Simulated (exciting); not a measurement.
# Electron–core-hole interaction in the I L₃ spectrum of CuI (Marshite)

Aim: the I L₃ absorption edge of CuI (Marshite) with the electron–hole interaction treated explicitly, and what each term of the kernel does.

Method: X-ray absorption, core-level Bethe-Salpeter equation, exchange and statically screened direct term, Tamm-Dancoff, all-electron LAPW+lo PBE, in exciting sodium.

Most raw output is cut from this account.

The database entry behind the starting cell differs from later determinations by our own check (about 0.15 % long (mineral sample)), so it need not match the best structure at ambient conditions.

**1. Set-up**

It takes space group F-43m (No. 216, cubic). The conventional cell has a = 6.063 Å, b = 6.063 Å, c = 6.063 Å, α = 90.00°, β = 90.00°, γ = 90.00°. Nearest to I lie 4 Cu at 2.63 Å. Nearest to Cu lie 4 I at 2.63 Å. Farther neighbours and most contacts between anions are not listed.

Coordinates:

```cif
data_structure
_symmetry_space_group_name_H-M 'F-43m'
_symmetry_Int_Tables_number 216
_cell_length_a 6.0630
_cell_length_b 6.0630
_cell_length_c 6.0630
_cell_angle_alpha 90.000
_cell_angle_beta 90.000
_cell_angle_gamma 90.000
_cell_volume 222.88
loop_
_atom_site_label
_atom_site_type_symbol
_atom_site_symmetry_multiplicity
_atom_site_Wyckoff_symbol
_atom_site_fract_x
_atom_site_fract_y
_atom_site_fract_z
_atom_site_occupancy
I1 I 4 a 0.00000 0.00000 0.00000 1
Cu1 Cu 4 c 0.25000 0.25000 0.25000 1
```

Differences between curves are given as r.m.s. difference over r.m.s. height.

**2. The self-consistent potential**

The species files are the program's own, with muffin-tin radii set in the input.

The input, input.xml:

```
<input>
  <title>CuI</title>
  <structure speciespath="." autormt="false" epslat="1.0e-5">
    <crystal>
      <basevect>0.0000000000 5.7287047458 5.7287047458</basevect>
      <basevect>5.7287047458 0.0000000000 5.7287047458</basevect>
      <basevect>5.7287047458 5.7287047458 0.0000000000</basevect>
    </crystal>
    <species speciesfile="I.xml" rmt="2.300">
      <atom coord="0.0000000000 0.0000000000 0.0000000000"/>
    </species>
    <species speciesfile="Cu.xml" rmt="2.300">
      <atom coord="0.7500000000 0.7500000000 0.7500000000"/>
    </species>
  </structure>
  <groundstate do="fromscratch" xctype="GGA_PBE" ngridk="4 4 4" rgkmax="7" gmaxvr="14" nempty="8" swidth="0.001" maxscl="100" epsengy="1e-5"/>
</input>
```

Started as:

```console
OMP_NUM_THREADS=1 mpirun -n 4 exciting
```

The job ended after 18 s (4 MPI ranks of Arm Neoverse V1, shared host).

The mesh shows a gap of 1.10 eV. Core levels (Dirac, from the valence top):

| atom | level | energy (eV) |
| --- | --- | --- |
| I | 2s1/2 | -5086.4 |
| I | 2p1/2 | -4771.9 |
| I | 2p3/2 | -4473.1 |
| I | 3s1/2 | -1023.0 |
| I | 3p1/2 | -893.0 |
| I | 3p3/2 | -836.8 |
| I | 3d3/2 | -607.9 |
| I | 3d5/2 | -596.0 |
| I | 4s1/2 | -175.9 |
| I | 4p1/2 | -130.6 |
| I | 4p3/2 | -119.6 |

**3. A richer basis for the empty states**

Each species file gets more local orbitals, built from u and its energy derivative at 0.15 Ha and u at 0.9 Ha.

input.xml is that of step 2.

The input, SPECIES.xml, added lines:

```
<lo l="L">  <!-- L = 0, 1, 2 -->
  <wf matchingOrder="0" trialEnergy="0.1500" searchE="false"/>
  <wf matchingOrder="1" trialEnergy="0.1500" searchE="false"/>
  <wf matchingOrder="0" trialEnergy="0.9000" searchE="false"/>
</lo>
```

Started as:

```console
OMP_NUM_THREADS=1 mpirun -n 4 exciting
```

Wall time 16 s (4 MPI ranks).

Against the first ground state the total energy moves by -10 meV an atom and the gap by -0.01 eV.

**4. Screening, kernels and BSE for I atom 1**

The absorber has 4 Cu at 2.63 Å (tetrahedral, site symmetry -43m).

input.xml: that of step 3 with these lines changed.

```diff
@@ -15,3 +15,19 @@
   </structure>
-  <groundstate do="fromscratch" xctype="GGA_PBE" ngridk="4 4 4" rgkmax="7" gmaxvr="14" nempty="8" swidth="0.001" maxscl="100" epsengy="1e-5"/>
+  <groundstate do="skip" xctype="GGA_PBE" ngridk="4 4 4" rgkmax="7" gmaxvr="14" nempty="8" swidth="0.001" maxscl="100" epsengy="1e-5"/>
+  <xs xstype="BSE" ngridk="4 4 4" ngridq="4 4 4" vkloff="0.097 0.273 0.493" rgkmax="7" nempty="25" gqmax="3" lmaxapwwf="5" lmaxemat="3" broad="0.05659" tevout="true">
+    <energywindow intv="163.982 165.599" points="439"/>
+    <screening screentype="full" nempty="45"/>
+    <BSE xas="true" xasspecies="1" xasatom="1" xasedge="L3" bsetype="singlet" nstlxas="1 21"/>
+    <qpointset>
+      <qpoint>0 0 0</qpoint>
+    </qpointset>
+    <plan>
+      <doonly task="xsgeneigvec"/>
+      <doonly task="writepmatxs"/>
+      <doonly task="scrgeneigvec"/>
+      <doonly task="scrwritepmat"/>
+      <doonly task="screen"/>
+      <doonly task="scrcoulint"/>
+    </plan>
+  </xs>
 </input>
```

The input, input.xml for the exchange start (cutoff and plan only):

```
  gqmax="2"
  <plan>
    <doonly task="exccoulint"/>
  </plan>
```

The input, input.xml for the last start (plan only):

```
  <plan>
    <doonly task="bse"/>
  </plan>
```

Started as:

```console
OMP_NUM_THREADS=1 mpirun -n 4 exciting
OMP_NUM_THREADS=1 mpirun -n 4 exciting
OMP_NUM_THREADS=4 exciting
```

Elapsed: 10 min, on 4 MPI ranks.

Wall time by task: xsgeneigvec 4.7 s, writepmatxs 6.3 s, scrgeneigvec 2.4 s, scrwritepmat 2 s, screen 66 s, scrcoulint 2.5 min, exccoulint 5 min, bse 86 s.

The I L₃ spectrum of I atom 1 (energy from the Kohn–Sham onset, core level to the lowest empty state found on the meshes used, 4474.18 eV; the ground-state mesh sets it, and the shifted mesh has its lowest transition 0.63 eV above it; Im ε scaled to the maximum of the singlet run; cut below the end of the band set):

| E (eV) | Im ε |
| --- | --- |
| -11.0 | 0.03 |
| -10.5 | 0.03 |
| -10.0 | 0.03 |
| -9.5 | 0.03 |
| -9.0 | 0.04 |
| -8.5 | 0.04 |
| -8.0 | 0.04 |
| -7.5 | 0.05 |
| -7.0 | 0.05 |
| -6.5 | 0.05 |
| -6.0 | 0.06 |
| -5.5 | 0.07 |
| -5.0 | 0.07 |
| -4.5 | 0.08 |
| -4.0 | 0.09 |
| -3.5 | 0.11 |
| -3.0 | 0.12 |
| -2.5 | 0.15 |
| -2.0 | 0.18 |
| -1.5 | 0.22 |
| -1.0 | 0.27 |
| -0.5 | 0.35 |
| 0.0 | 0.45 |
| 0.5 | 0.55 |
| 1.0 | 0.64 |
| 1.5 | 0.70 |
| 2.0 | 0.74 |
| 2.5 | 0.77 |
| 3.0 | 0.80 |
| 3.5 | 0.81 |
| 4.0 | 0.80 |
| 4.5 | 0.79 |
| 5.0 | 0.78 |
| 5.5 | 0.78 |
| 6.0 | 0.80 |
| 6.5 | 0.83 |
| 7.0 | 0.85 |
| 7.5 | 0.87 |
| 8.0 | 0.89 |
| 8.5 | 0.93 |
| 9.0 | 0.96 |
| 9.5 | 0.99 |
| 10.0 | 1.00 |
| 10.5 | 0.99 |
| 11.0 | 0.97 |
| 11.5 | 0.94 |
| 12.0 | 0.92 |
| 12.5 | 0.91 |
| 13.0 | 0.90 |
| 13.5 | 0.88 |
| 14.0 | 0.85 |
| 14.5 | 0.80 |
| 15.0 | 0.76 |
| 15.5 | 0.73 |
| 16.0 | 0.71 |
| 16.5 | 0.70 |
| 17.0 | 0.70 |
| 17.5 | 0.70 |
| 18.0 | 0.71 |
| 18.5 | 0.71 |
| 19.0 | 0.69 |

Maxima (height): 3.5 eV (0.81) and 10.0 eV (1.00).

The Hamiltonian has 5376 rows. The lowest groups of eigenvalues and the brightest ones, on the scale above (the program counts from the shifted mesh's onset, 0.63 eV higher). Core spinors bring spin-forbidden partners, so dark means forbidden by spin or by symmetry, and the shifted mesh splits states that symmetry would keep together:

| energy (eV) | states within 10 meV | relative strength |
| --- | --- | --- |
| 0.073 | 4 | 0.54 |
| 0.472 | 4 | 0.35 |
| 0.659 | 4 | 0.65 |
| 0.762 | 4 | 0.36 |
| 0.825 | 4 | 0.69 |
| 0.857 | 4 | 1.00 |
| 1.295 | 8 | 0.59 |
| 1.448 | 4 | 0.48 |
| 10.050 | 4 | 0.63 |

**5. Independent particles**

input.xml: that of step 4 with these lines changed.

```diff
@@ -19,3 +19,3 @@
     <screening screentype="full" nempty="45"/>
-    <BSE xas="true" xasspecies="1" xasatom="1" xasedge="L3" bsetype="singlet" nstlxas="1 21"/>
+    <BSE xas="true" xasspecies="1" xasatom="1" xasedge="L3" bsetype="IP" nstlxas="1 21"/>
     <qpointset>
@@ -24,8 +24,3 @@
     <plan>
-      <doonly task="xsgeneigvec"/>
-      <doonly task="writepmatxs"/>
-      <doonly task="scrgeneigvec"/>
-      <doonly task="scrwritepmat"/>
-      <doonly task="screen"/>
-      <doonly task="scrcoulint"/>
+      <doonly task="bse"/>
     </plan>
```

Started as:

```console
OMP_NUM_THREADS=4 exciting
```

Elapsed: 1.5 s, on 4 threads.

Maxima (height): 14.3 eV (1.00). Against the singlet run the r.m.s. difference is 26 %. Moving the earlier curve by +2.9 eV leaves 11 %. The highest maximum lies at 14.3 eV (1.00), against 10.0 eV (1.00).

**6. Exchange alone**

input.xml: that of step 5 with these lines changed.

```diff
@@ -19,3 +19,3 @@
     <screening screentype="full" nempty="45"/>
-    <BSE xas="true" xasspecies="1" xasatom="1" xasedge="L3" bsetype="IP" nstlxas="1 21"/>
+    <BSE xas="true" xasspecies="1" xasatom="1" xasedge="L3" bsetype="RPA" nstlxas="1 21"/>
     <qpointset>
```

Started as:

```console
OMP_NUM_THREADS=4 exciting
```

Wall time 86 s (4 threads).

Maxima (height): 14.3 eV (1.00). The spectrum is that of the independent-particle run within 1 %.

**7. Direct term alone**

input.xml: that of step 6 with these lines changed.

```diff
@@ -19,3 +19,3 @@
     <screening screentype="full" nempty="45"/>
-    <BSE xas="true" xasspecies="1" xasatom="1" xasedge="L3" bsetype="RPA" nstlxas="1 21"/>
+    <BSE xas="true" xasspecies="1" xasatom="1" xasedge="L3" bsetype="triplet" nstlxas="1 21"/>
     <qpointset>
```

Started as:

```console
OMP_NUM_THREADS=4 exciting
```

Run time: 90 s. Hardware: 4 threads.

Maxima (height): 3.5 eV (0.81) and 10.0 eV (1.00). The spectrum is that of the singlet run within 1 %.

**8. Local-field cutoff**

Changed against the first singlet run: cutoff of the screened term (bohr⁻¹) from 3 to 4.

input.xml: that of step 7 with these lines changed.

```diff
@@ -16,6 +16,6 @@
   <groundstate do="skip" xctype="GGA_PBE" ngridk="4 4 4" rgkmax="7" gmaxvr="14" nempty="8" swidth="0.001" maxscl="100" epsengy="1e-5"/>
-  <xs xstype="BSE" ngridk="4 4 4" ngridq="4 4 4" vkloff="0.097 0.273 0.493" rgkmax="7" nempty="25" gqmax="3" lmaxapwwf="5" lmaxemat="3" broad="0.05659" tevout="true">
+  <xs xstype="BSE" ngridk="4 4 4" ngridq="4 4 4" vkloff="0.097 0.273 0.493" rgkmax="7" nempty="25" gqmax="4" lmaxapwwf="5" lmaxemat="3" broad="0.05659" tevout="true">
     <energywindow intv="163.982 165.599" points="439"/>
     <screening screentype="full" nempty="45"/>
-    <BSE xas="true" xasspecies="1" xasatom="1" xasedge="L3" bsetype="triplet" nstlxas="1 21"/>
+    <BSE xas="true" xasspecies="1" xasatom="1" xasedge="L3" bsetype="singlet" nstlxas="1 21"/>
     <qpointset>
@@ -24,3 +24,5 @@
     <plan>
-      <doonly task="bse"/>
+      <doonly task="xsgeneigvec"/>
+      <doonly task="screen"/>
+      <doonly task="scrcoulint"/>
     </plan>
```

The input, input.xml for the exchange start (cutoff and plan only):

```
  gqmax="2"
  <plan>
    <doonly task="exccoulint"/>
  </plan>
```

The input, input.xml for the last start (plan only):

```
  <plan>
    <doonly task="bse"/>
  </plan>
```

Started as:

```console
OMP_NUM_THREADS=1 mpirun -n 4 exciting
OMP_NUM_THREADS=1 mpirun -n 4 exciting
OMP_NUM_THREADS=4 exciting
```

Run time: 14 min. Hardware: 4 MPI ranks.

Against the singlet run the r.m.s. difference is 3 %. The first bright state moves from 0.07 to 0.10 eV. 

| E (eV) | first run | this run |
| --- | --- | --- |
| -11.0 | 0.03 | 0.03 |
| -10.0 | 0.03 | 0.03 |
| -9.0 | 0.04 | 0.04 |
| -8.0 | 0.04 | 0.04 |
| -7.0 | 0.05 | 0.05 |
| -6.0 | 0.06 | 0.06 |
| -5.0 | 0.07 | 0.07 |
| -4.0 | 0.09 | 0.10 |
| -3.0 | 0.12 | 0.13 |
| -2.0 | 0.18 | 0.18 |
| -1.0 | 0.27 | 0.28 |
| 0.0 | 0.45 | 0.47 |
| 1.0 | 0.64 | 0.67 |
| 2.0 | 0.74 | 0.77 |
| 3.0 | 0.80 | 0.83 |
| 4.0 | 0.80 | 0.83 |
| 5.0 | 0.78 | 0.80 |
| 6.0 | 0.80 | 0.83 |
| 7.0 | 0.85 | 0.87 |
| 8.0 | 0.89 | 0.91 |
| 9.0 | 0.96 | 0.98 |
| 10.0 | 1.00 | 1.01 |
| 11.0 | 0.97 | 0.96 |
| 12.0 | 0.92 | 0.91 |
| 13.0 | 0.90 | 0.89 |
| 14.0 | 0.85 | 0.83 |
| 15.0 | 0.76 | 0.74 |
| 16.0 | 0.71 | 0.69 |
| 17.0 | 0.70 | 0.68 |
| 18.0 | 0.71 | 0.69 |
| 19.0 | 0.69 | 0.67 |

**9. Coarser mesh**

Changed against the first singlet run: k mesh from 4×4×4 to 2×2×2.

input.xml: that of step 8 with these lines changed.

```diff
@@ -16,3 +16,3 @@
   <groundstate do="skip" xctype="GGA_PBE" ngridk="4 4 4" rgkmax="7" gmaxvr="14" nempty="8" swidth="0.001" maxscl="100" epsengy="1e-5"/>
-  <xs xstype="BSE" ngridk="4 4 4" ngridq="4 4 4" vkloff="0.097 0.273 0.493" rgkmax="7" nempty="25" gqmax="4" lmaxapwwf="5" lmaxemat="3" broad="0.05659" tevout="true">
+  <xs xstype="BSE" ngridk="2 2 2" ngridq="2 2 2" vkloff="0.097 0.273 0.493" rgkmax="7" nempty="25" gqmax="3" lmaxapwwf="5" lmaxemat="3" broad="0.05659" tevout="true">
     <energywindow intv="163.982 165.599" points="439"/>
@@ -25,2 +25,5 @@
       <doonly task="xsgeneigvec"/>
+      <doonly task="writepmatxs"/>
+      <doonly task="scrgeneigvec"/>
+      <doonly task="scrwritepmat"/>
       <doonly task="screen"/>
```

The input, input.xml for the exchange start (cutoff and plan only):

```
  gqmax="2"
  <plan>
    <doonly task="exccoulint"/>
  </plan>
```

The input, input.xml for the last start (plan only):

```
  <plan>
    <doonly task="bse"/>
  </plan>
```

Run time: 64 s. Hardware: 4 MPI ranks.

These settings are cheaper. Against the singlet run the r.m.s. difference is 4 %. The highest maximum lies at 9.8 eV (0.96), against 10.0 eV (1.00). The first bright state moves from 0.07 to 0.01 eV. The lowest bare transition of this run lies at 1.51 eV, against 0.63. A coarse mesh samples few band energies, and it inflates the long-range part of the attraction.

| E (eV) | first run | this run |
| --- | --- | --- |
| -11.0 | 0.03 | 0.03 |
| -10.0 | 0.03 | 0.03 |
| -9.0 | 0.04 | 0.04 |
| -8.0 | 0.04 | 0.04 |
| -7.0 | 0.05 | 0.05 |
| -6.0 | 0.06 | 0.06 |
| -5.0 | 0.07 | 0.07 |
| -4.0 | 0.09 | 0.09 |
| -3.0 | 0.12 | 0.13 |
| -2.0 | 0.18 | 0.18 |
| -1.0 | 0.27 | 0.28 |
| 0.0 | 0.45 | 0.45 |
| 1.0 | 0.64 | 0.64 |
| 2.0 | 0.74 | 0.75 |
| 3.0 | 0.80 | 0.82 |
| 4.0 | 0.80 | 0.83 |
| 5.0 | 0.78 | 0.80 |
| 6.0 | 0.80 | 0.80 |
| 7.0 | 0.85 | 0.83 |
| 8.0 | 0.89 | 0.88 |
| 9.0 | 0.96 | 0.94 |
| 10.0 | 1.00 | 0.96 |
| 11.0 | 0.97 | 0.95 |
| 12.0 | 0.92 | 0.94 |
| 13.0 | 0.90 | 0.89 |
| 14.0 | 0.85 | 0.86 |
| 15.0 | 0.76 | 0.83 |
| 16.0 | 0.71 | 0.77 |
| 17.0 | 0.70 | 0.75 |
| 18.0 | 0.71 | 0.73 |
| 19.0 | 0.69 | 0.66 |

**10. The levels of theory side by side**

| level | curve passes 0.15 (eV) | highest maximum (eV) | its height |
| --- | --- | --- | --- |
| IP | -0.3 | 14.3 | 1.00 |
| RPA | -0.3 | 14.3 | 1.00 |
| direct only | -2.4 | 10.0 | 1.00 |
| singlet | -2.4 | 10.0 | 1.00 |

| E (eV) | IP | RPA | direct only | singlet |
| --- | --- | --- | --- | --- |
| -11.0 | 0.02 | 0.02 | 0.03 | 0.03 |
| -10.0 | 0.02 | 0.02 | 0.03 | 0.03 |
| -9.0 | 0.03 | 0.03 | 0.04 | 0.04 |
| -8.0 | 0.03 | 0.03 | 0.04 | 0.04 |
| -7.0 | 0.03 | 0.03 | 0.05 | 0.05 |
| -6.0 | 0.04 | 0.04 | 0.06 | 0.06 |
| -5.0 | 0.05 | 0.05 | 0.07 | 0.07 |
| -4.0 | 0.05 | 0.05 | 0.09 | 0.09 |
| -3.0 | 0.07 | 0.07 | 0.12 | 0.12 |
| -2.0 | 0.09 | 0.09 | 0.18 | 0.18 |
| -1.0 | 0.12 | 0.12 | 0.27 | 0.27 |
| 0.0 | 0.17 | 0.17 | 0.45 | 0.45 |
| 1.0 | 0.26 | 0.26 | 0.64 | 0.64 |
| 2.0 | 0.39 | 0.39 | 0.74 | 0.74 |
| 3.0 | 0.49 | 0.49 | 0.80 | 0.80 |
| 4.0 | 0.58 | 0.58 | 0.80 | 0.80 |
| 5.0 | 0.63 | 0.63 | 0.78 | 0.78 |
| 6.0 | 0.63 | 0.63 | 0.80 | 0.80 |
| 7.0 | 0.67 | 0.67 | 0.85 | 0.85 |
| 8.0 | 0.71 | 0.71 | 0.89 | 0.89 |
| 9.0 | 0.78 | 0.78 | 0.96 | 0.96 |
| 10.0 | 0.88 | 0.88 | 1.00 | 1.00 |
| 11.0 | 0.97 | 0.97 | 0.97 | 0.97 |
| 12.0 | 0.98 | 0.98 | 0.92 | 0.92 |
| 13.0 | 0.98 | 0.98 | 0.90 | 0.90 |
| 14.0 | 1.00 | 1.00 | 0.85 | 0.85 |
| 15.0 | 0.98 | 0.98 | 0.76 | 0.76 |
| 16.0 | 0.90 | 0.90 | 0.71 | 0.71 |
| 17.0 | 0.87 | 0.87 | 0.70 | 0.70 |
| 18.0 | 0.88 | 0.88 | 0.71 | 0.71 |
| 19.0 | 0.91 | 0.91 | 0.69 | 0.69 |

**11. What came out**

```json
{"absorber and edge": "I L₃, atom 1", "surroundings": "4 Cu at 2.63 Å (tetrahedral, site symmetry -43m)", "first bright state": "0.07 eV from the Kohn–Sham onset, on this mesh", "highest maximum": "10.0 eV", "cost of the BSE run": "10 min on 4 MPI ranks of Arm Neoverse V1, shared host; the last task ran on as many threads"}
```

What this shows: Is a core exciton bound? Undecided on this mesh: the first bright state (over 5 % of the brightest) lies at 0.07 eV from the Kohn–Sham onset and at -0.56 eV from the lowest bare transition of its own mesh. Changing the cutoff of the screened term (bohr⁻¹) from 3 to 4 alters the spectrum by 3 % r.m.s. Exchange alone changes the independent-particle spectrum by 0.0 % r.m.s. Leaving exchange out of the full kernel changes the spectrum by 0.0 % r.m.s. With 64 k points the binding energies are rough, and fine structure above the first lines is partly noise of the mesh. Exchange and the short-range direct term aren't converged in the kernel cutoff. The zero comes from the unshifted 4×4×4 ground-state mesh; it is exact only where the band minimum lies on that mesh. The conduction states carry no spin here, so the exchange coupling to the spinor core hole is only partly held. This core level is treated alone, with no coupling to its spin–orbit partner. The Kohn–Sham onset, 4474 eV, is no photon energy (tabulated edge of the element: 4557 eV): the scale needs a rigid shift. No quasiparticle correction widens the gap or stretches the bands. Vibrations and energy-dependent lifetimes are left out. The structure is a published determination, not relaxed.

[Logs are printed without paths, hosts, clocks, repeated set-up lines and the standing remarks that a program may print on its own settings, such as how far it seeks lower states.]

[Hosts, paths, dates, database ids (printed as entryN), source tags and the programs' standing remarks are cut or masked in the printed files.]
